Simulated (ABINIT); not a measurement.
## B2O3 (Cmc2_1): G0W0 with ABINIT, start to end

How does a plane-wave GW calculation on B2O3 (Cmc2_1) run from the first input to the gap?

Method: LDA and many-body steps on it, plane waves, in ABINIT 10.8.3.

## (1) Set-up

It takes space group Cmc2_1 (No. 36, orthorhombic). The conventional cell has a = 7.817 Å, b = 4.618 Å, c = 4.133 Å, α = 90.00°, β = 90.00°, γ = 90.00°. Nearest to B lie 4 O at 1.38 to 1.51 Å. Nearest to O lie 2 B at 1.38 Å. O has 3 B at 1.50 to 1.51 Å nearest. Farther neighbours and most contacts between anions are not listed.

Structure file:

```cif
data_structure
_symmetry_space_group_name_H-M 'P 1'
_symmetry_Int_Tables_number 1
_cell_length_a 4.5398
_cell_length_b 4.5398
_cell_length_c 4.1334
_cell_angle_alpha 90.000
_cell_angle_beta 90.000
_cell_angle_gamma 61.149
_cell_volume 74.62
loop_
_atom_site_label
_atom_site_type_symbol
_atom_site_fract_x
_atom_site_fract_y
_atom_site_fract_z
_atom_site_occupancy
B1 B 0.32445 0.00556 0.43221 1
B2 B 0.67555 0.99444 0.93221 1
B3 B 0.00556 0.32445 0.93221 1
B4 B 0.99444 0.67555 0.43221 1
O5 O 0.24512 0.75488 0.49981 1
O6 O 0.75488 0.24512 0.99981 1
O7 O 0.66052 0.92112 0.58159 1
O8 O 0.33948 0.07888 0.08159 1
O9 O 0.92112 0.66052 0.08159 1
O10 O 0.07888 0.33948 0.58159 1
```

The cell and positions are those that the Materials Project relaxed with its own functionals (PBE, PBE+U or r2SCAN), kept fixed.

## (2) Ground state

This step: ABINIT 10.8.3; DFT, LDA, plane waves, norm-conserving pseudopotentials.

The ground-state density comes first.

File run.abi:

```
acell 3*1.0 Angstrom
rprim 
  3.908652957500 -2.309224812200 0.000000000000
  3.908652957500 2.309224812200 0.000000000000
  0.000000000000 0.000000000000 4.133428500000
ntypat 2
znucl 5 8
natom 10
typat 1 1 1 1 2 2 2 2 2 2
xred 
  0.324448730000 0.005559930000 0.432205470000
  0.675551270000 0.994440070000 0.932205470000
  0.005559930000 0.324448730000 0.932205470000
  0.994440070000 0.675551270000 0.432205470000
  0.245118930000 0.754881070000 0.499814370000
  0.754881070000 0.245118930000 0.999814370000
  0.660523020000 0.921122190000 0.581586350000
  0.339476980000 0.078877810000 0.081586350000
  0.921122190000 0.660523020000 0.081586350000
  0.078877810000 0.339476980000 0.581586350000
pp_dirpath "pseudos"
pseudos "B.upf, O.upf"
ecut 36
ngkpt 6 6 6
nshiftk 1
shiftk 0 0 0
kptopt 1
chksymbreak 0
nband 33
occopt 1
tolvrs 1e-10
nstep 60
prtwf 0
optforces 0
optstress 0
indata_prefix "in"
outdata_prefix "out"
tmpdata_prefix "tmp"
```

Started as:

```
$ OMP_NUM_THREADS=1 mpirun -n 8 abinit run.abi > log
```

Numbers of over 12 decimals in the logs are rounded to 6 here.

The program printed:

```text
.Version 10.8.3 of ABINIT. v10.8.2 released Aug 2026.

 Symmetries : space group Cm c 2_1 (# 36); Bravais oC (1-face-center ortho.)
================================================================================
 Values of the parameters that define the memory need of the present run
     intxc =       0    ionmov =       0      iscf =       7    lmnmax =       5
     lnmax =       5     mgfft =      48  mpssoang =       3    mqgrid =    3001
     natom =      10  nloc_mem =       1    nspden =       1   nspinor =       1
    nsppol =       1      nsym =       4    n1xccc =    2501    ntypat =       2
    occopt =       1   xclevel =       1
-    mband =          33        mffmem =           1         mkmem =           7
       mpw =        5220          nfft =      103680          nkpt =          52
================================================================================
  Rough estimation (10% accuracy) of disk space for files :
================================================================================

--------------------------------------------------------------------------------
------------- Echo of variables that govern the present computation ------------
--------------------------------------------------------------------------------
 -outvars: echo values of preprocessed input variables --------
            acell      1.8897261259E+00  1.8897261259E+00  1.8897261259E+00 Bohr

      chksymbreak           0
             ecut      3.60000000E+01 Hartree
-          fftalg         312

              ixc       -1012
              kpt      0.00000000E+00  0.00000000E+00  0.00000000E+00
                       1.66666667E-01  0.00000000E+00  0.00000000E+00
                       3.33333333E-01  0.00000000E+00  0.00000000E+00
                       5.00000000E-01  0.00000000E+00  0.00000000E+00
                       1.66666667E-01  1.66666667E-01  0.00000000E+00
                       3.33333333E-01  1.66666667E-01  0.00000000E+00
                       5.00000000E-01  1.66666667E-01  0.00000000E+00
                      -3.33333333E-01  1.66666667E-01  0.00000000E+00
                      -1.66666667E-01  1.66666667E-01  0.00000000E+00
   [... 39 further rows ...]
                       3.33333333E-01  3.33333333E-01  5.00000000E-01
                       5.00000000E-01  3.33333333E-01  5.00000000E-01
                       outvar_i_n : Printing only first  50 k-points.
         kptrlatt        6    0    0      0    6    0      0    0    6
          kptrlen      4.68662870E+01
P           mkmem           7
            natom          10
            nband          33
            ngfft          48      48      45
             nkpt          52
            nstep          60
             nsym           4
           ntypat           2
              occ      2.000000  2.000000  2.000000  2.000000  2.000000  2.000000
                       2.000000  2.000000  2.000000  2.000000  2.000000  2.000000
                       2.000000  2.000000  2.000000  2.000000  2.000000  2.000000
                       2.000000  2.000000  2.000000  2.000000  2.000000  2.000000
                       0.000000  0.000000  0.000000  0.000000  0.000000  0.000000
[...]
optforces           0
        optstress           0
            prtwf           0
            rprim      3.9086529575E+00 -2.3092248122E+00  0.0000000000E+00
[...]
spgroup          36

           tolvrs      1.00000000E-10

             xred      3.2444873000E-01  5.5599300000E-03  4.3220547000E-01
[...]
znucl        5.00000    8.00000

================================================================================

 chkinp: Checking input parameters for consistency.

================================================================================
== DATASET  1 ==================================================================
-   mpi_nproc: 8, omp_nthreads: 1 (-1 if OMP is not activated)

--- !DatasetInfo
iteration_state: {dtset: 1, }
dimensions: {natom: 10, nkpt: 52, mband: 33, nsppol: 1, nspinor: 1, nspden: 1, mpw: 5220, }
cutoff_energies: {ecut:  36.0, pawecutdg:  -1.0, }
electrons: {nelect:   4.80000000E+01, charge:   0.00000000E+00, occopt:   1.00000000E+00, tsmear:   1.00000000E-02, }

 Real(R)+Recip(G) space primitive vectors, cartesian coordinates (Bohr,Bohr^-1):
 R(1)=  7.3862836 -4.3638025  0.0000000  G(1)=  0.0676930 -0.1145790  0.0000000
 R(2)=  7.3862836  4.3638025  0.0000000  G(2)=  0.0676930  0.1145790  0.0000000
 R(3)=  0.0000000  0.0000000  7.8110478  G(3)=  0.0000000  0.0000000  0.1280238
 Unit cell volume ucvol=  5.0353580E+02 bohr^3
 Angles (23,13,12)=  9.00000000E+01  9.00000000E+01  6.11490279E+01 degrees

 getcut: wavevector=  0.0000  0.0000  0.0000  ngfft=  48  48  45
         ecut(hartree)=     36.000   => boxcut(ratio)=   2.07192

--- Pseudopotential description ------------------------------------------------
- B Generated using ONCVPSP code by D. R. Hamann
-  5.00000   3.00000  180309                  znucl, zion, pspdat
12 -1012 1 -1 1498                            pspcod,pspxc,lmax,lloc,mmax
     nproj     2     2     0
  pspatm : epsatm=    3.19369156
         --- l  ekb(1:nproj) -->
[...]
pspatm: atomic psp has been read  and splines computed

- O Generated using ONCVPSP code by D. R. Hamann
-  8.00000   6.00000  201201                  znucl, zion, pspdat
12 -1012 2 -1 926                             pspcod,pspxc,lmax,lloc,mmax
     nproj     2     2     1
  pspatm : epsatm=    6.27558587
         --- l  ekb(1:nproj) -->
[...]
2   -1.033686
 pspatm: atomic psp has been read  and splines computed

   2.42055751E+03                                ecore*ucvol(ha*bohr**3)
--------------------------------------------------------------------------------

_setup2: Arith. and geom. avg. npw (full set) are    5194.921    5194.910

================================================================================

--- !BeginCycle
iteration_state: {dtset: 1, }
solver: {iscf: 7, nstep: 60, nline: 4, wfoptalg: 0, }
tolerances: {tolvrs: 1.00E-10, }

     iter   Etot(hartree)      deltaE(h)  residm     vres2
 ETOT  1  -110.96869546548    -1.110E+02 9.665E-02 6.837E+02
 ETOT  2  -111.08067289934    -1.120E-01 1.999E-02 5.198E+02
 ETOT  3  -111.31258416759    -2.319E-01 9.511E-03 7.012E+00
 ETOT  4  -111.31447830163    -1.894E-03 5.284E-03 9.852E-01
 ETOT  5  -111.31477742217    -2.991E-04 1.344E-03 7.458E-02
 ETOT  6  -111.31479200591    -1.458E-05 1.305E-03 4.170E-04
 ETOT  7  -111.31479204614    -4.023E-08 8.517E-04 8.073E-05
 ETOT  8  -111.31479205550    -9.358E-09 7.458E-04 8.252E-06
 ETOT  9  -111.31479205677    -1.272E-09 4.494E-04 7.712E-08
 ETOT 10  -111.31479205678    -1.086E-11 3.808E-04 2.284E-09
 ETOT 11  -111.31479205678    -8.527E-14 3.057E-04 7.737E-11

 At SCF step   11       vres2   =  7.74E-11 < tolvrs=  1.00E-10 =>converged.

--- !ResultsGS
iteration_state: {dtset: 1, }
comment   : Summary of ground state results
lattice_vectors:
- [  7.3862836,  -4.3638025,   0.0000000, ]
- [  7.3862836,   4.3638025,   0.0000000, ]
- [  0.0000000,   0.0000000,   7.8110478, ]
lattice_lengths: [   8.57904,    8.57904,    7.81105, ]
lattice_angles: [ 90.000,  90.000,  61.149, ] # degrees, (23, 13, 12)
lattice_volume:   5.0353580E+02
convergence: {deltae: -8.527E-14, res2:  7.737E-11, residm:  3.057E-04, diffor:  0.000E+00, }
etotal    :  -1.11314792E+02
entropy   :   0.00000000E+00
fermie    :   1.05660548E-01
cartesian_stress_tensor: null
pressure_GPa: null
xred      :
- [  3.2445E-01,   5.5599E-03,   4.3221E-01,  B]
- [  6.7555E-01,   9.9444E-01,   9.3221E-01,  B]
- [  5.5599E-03,   3.2445E-01,   9.3221E-01,  B]
- [  9.9444E-01,   6.7555E-01,   4.3221E-01,  B]
- [  2.4512E-01,   7.5488E-01,   4.9981E-01,  O]
- [  7.5488E-01,   2.4512E-01,   9.9981E-01,  O]
- [  6.6052E-01,   9.2112E-01,   5.8159E-01,  O]
- [  3.3948E-01,   7.8878E-02,   8.1586E-02,  O]
- [  9.2112E-01,   6.6052E-01,   8.1586E-02,  O]
- [  7.8878E-02,   3.3948E-01,   5.8159E-01,  O]
cartesian_forces: null
force_length_stats: {min: null, max: null, mean: null, }

 Integrated electronic density in atomic spheres:
 ------------------------------------------------
 Atom  Sphere_radius  Integrated_density
[...]
================================================================================

 ----iterations are completed or convergence reached----

 Mean square residual over all n,k,spin=   17.622E-07; max=  30.572E-05
 reduced coordinates (array xred) for   10 atoms
[...]
0.754881070000      0.245118930000      0.999814370000
       0.660523020000      0.921122190000      0.581586350000
       0.339476980000      0.078877810000      0.081586350000
       0.921122190000      0.660523020000      0.081586350000
       0.078877810000      0.339476980000      0.581586350000
 rms dE/dt=  0.0000E+00; max dE/dt=  0.0000E+00; dE/dt below (all hartree)
    1       0.000000000000      0.000000000000      0.000000000000
    2       0.000000000000      0.000000000000      0.000000000000
    3       0.000000000000      0.000000000000      0.000000000000
    4       0.000000000000      0.000000000000      0.000000000000
    5       0.000000000000      0.000000000000      0.000000000000
    6       0.000000000000      0.000000000000      0.000000000000
    7       0.000000000000      0.000000000000      0.000000000000
    8       0.000000000000      0.000000000000      0.000000000000
    9       0.000000000000      0.000000000000      0.000000000000
   10       0.000000000000      0.000000000000      0.000000000000

 cartesian coordinates (angstrom) at end:
[...]
6      3.908653    -1.177155     4.132661
    7      6.182102     0.601782     2.403946
    8      1.635204    -0.601782     0.337231
    9      6.182102    -0.601782     0.337231
   10      1.635204     0.601782     2.403946
 length scales=  1.889726125908  1.889726125908  1.889726125908 bohr
              =  1.000000000000  1.000000000000  1.000000000000 angstroms
 prteigrs : about to open file out_EIG
 Fermi (or HOMO) energy (hartree) =   0.10566   Average Vxc (hartree)=  -0.43146
 Eigenvalues (hartree) for nkpt=  52  k points:
 kpt#   1, nband= 33, wtk=  0.00463, kpt=  0.0000  0.0000  0.0000 (reduced coord)
  -0.69597   -0.58491   -0.58039   -0.57191   -0.53952   -0.53546   -0.26114   -0.24631
  -0.23927   -0.18659   -0.16681   -0.14537   -0.10812   -0.10397   -0.07291   -0.04546
   0.03750    0.03837    0.04877    0.05233    0.05254    0.08144    0.09392    0.09495
   0.41562    0.43497    0.45461    0.48510    0.49308    0.53790    0.55290    0.56659
   0.58490
 prteigrs : prtvol=0 or 1, do not print more k-points.

--- !EnergyTerms
iteration_state     : {dtset: 1, }
comment             : Components of total free energy in Hartree
kinetic             :  7.62327728460441E+01
hartree             :  3.01282435242574E+01
xc                  : -2.99979851016497E+01
Ewald energy        : -8.09640400273485E+01
psp_core            :  4.80712096805228E+00
local_psp           : -9.46279446035477E+01
non_local_psp       : -1.68929596625887E+01
total_energy        : -1.11314792056781E+02
total_energy_eV     : -3.02902980154812E+03
band_energy         : -9.22899104379073E+00

== END DATASET(S) ==============================================================
================================================================================

 -outvars: echo values of variables after computation  --------
           etotal     -1.1131479206E+02
            nband          33
             nkpt          52
          spgroup          36
 [... the other variables as echoed above ...]

 Calculation completed.
```

The job ended after 54 s (8 MPI ranks of Arm Neoverse V1, shared host; peak memory 0.75 GiB; 7.1 min of CPU time).

Numbers from this step:

| Item | Value |
| --- | --- |
| total energy | -3029.0298 eV |
| gap | 8.434 eV |
| k of the valence top | -0.1667, 0.1667, 0.3333 |
| k of the conduction bottom | 0, 0, 0 |
| least direct gap | 8.726 eV |

The gap is indirect, with the least direct gap 0.29 eV higher.

(Continued in part 2 of 3.)

[Paths, hosts, dates, memory and timing lines, banners, echoed tables and standing remarks are left out of the program output.]

[Logs are printed without paths, hosts, clocks, repeated set-up lines and the standing remarks that a program may print on its own settings, such as how far it seeks lower states.]

[Runs of the session that timed out or met a known fault of the program may be left out.]

[Hosts, paths, dates, database ids (printed as entryN), source tags and the programs' standing remarks are cut or masked in the printed files.]

[G0W0 gaps are taken among the corrected bands and points alone; a level outside them can change the order at an edge.]

[Where the unnamed code stands beside ABINIT at settings called matched, ABINIT's density can come from a denser mesh and the files from another edition; pairs whose starting gaps differed by over 0.03 eV were left out, so agreement reads better than it is.]
